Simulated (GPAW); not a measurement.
Records of electronic-structure calculations.

```xyz
2
Lattice="0.000 2.014 2.014 2.014 0.000 2.014 2.014 2.014 0.000" Properties=species:S:1:pos:R:3 pbc="T T T" subject="Dielectric function and optical constants of LiF (Griceite)" method="DFT, PBE, plane-wave PAW (GPAW data sets), scalar-relativistic, RPA, optical limit" program="GPAW 26.7.0" settings="response mesh 15×15×15, line width 0.15 eV, local field cutoff 50 eV, cutoff 500 eV, RPA kernel" cost="1 run, 3.1 s in all on 1 thread of Intel Xeon Platinum 8375C at 2.90GHz (Ice Lake), shared host (the runs of this entry)" notes="In this version of GPAW the matrix elements of the optical limit are incomplete, which can lower ε − 1 by up to a tenth where first-row anions or d states rule, and shift it by more in d metals. Excitons and phonon-assisted transitions are missing; PBE gaps are as a rule too small, which pulls the onset down and ε∞ up. Distinct maxima of Im ε, read by a parabola through the highest points, lie at 11.26 eV (2.4) and 12.72 eV (1.6)." electronic_dielectric_constant_eps_infinity_mean_over_x_y_and_z_by_symmetry_where_fewer_were_run_rpa="1.93" main_peak_of_im_epsilon_first_axis="11.3 eV"
F     2.014    2.014    2.014
Li    0.000    0.000    0.000
```

```xyz
2
Lattice="0.000 2.702 2.702 2.702 0.000 2.702 2.702 2.702 0.000" Properties=species:S:1:pos:R:3 pbc="T T T" subject="Dielectric function and optical constants of ZnS" method="DFT, PBE, plane-wave PAW (GPAW data sets), scalar-relativistic, RPA, optical limit (and 2 further levels or steps)" program="GPAW 26.7.0" settings_of_one_run="response mesh 11×11×11, line width 0.15 eV, local field cutoff 50 eV, cutoff 500 eV, RPA kernel" cost="3 runs, 30 s in all on 1 thread of Intel Xeon Platinum 8375C at 2.90GHz (Ice Lake), shared host (the runs of this entry)" notes="The database entry behind the starting cell differs from later determinations by our own check (about 0.1 % short). In this version of GPAW the matrix elements of the optical limit are incomplete, which can lower ε − 1 by up to a tenth where first-row anions or d states rule, and shift it by more in d metals. Excitons and phonon-assisted transitions are missing; PBE gaps are as a rule too small, which pulls the onset down and ε∞ up. Distinct maxima of Im ε, read by a parabola through the highest points, lie at 4.68 eV (6.6), 5.95 eV (10), 6.40 eV (9.8) and 7.99 eV (6.3)." electronic_dielectric_constant_eps_infinity_mean_over_x_y_and_z_by_symmetry_where_fewer_were_run_rpa="5.63" main_peak_of_im_epsilon_first_axis="5.95 eV"
Zn    4.053    4.053    4.053
S     0.000    0.000    0.000
```

[Machine, clock and banner lines and Python warnings are left out of the logs.]

[Logs are printed without paths, hosts, clocks, repeated set-up lines and the standing remarks that a program may print on its own settings, such as how far it seeks lower states.]

[Hosts, paths, dates, database ids (printed as entryN), source tags and the programs' standing remarks are cut or masked in the printed files.]
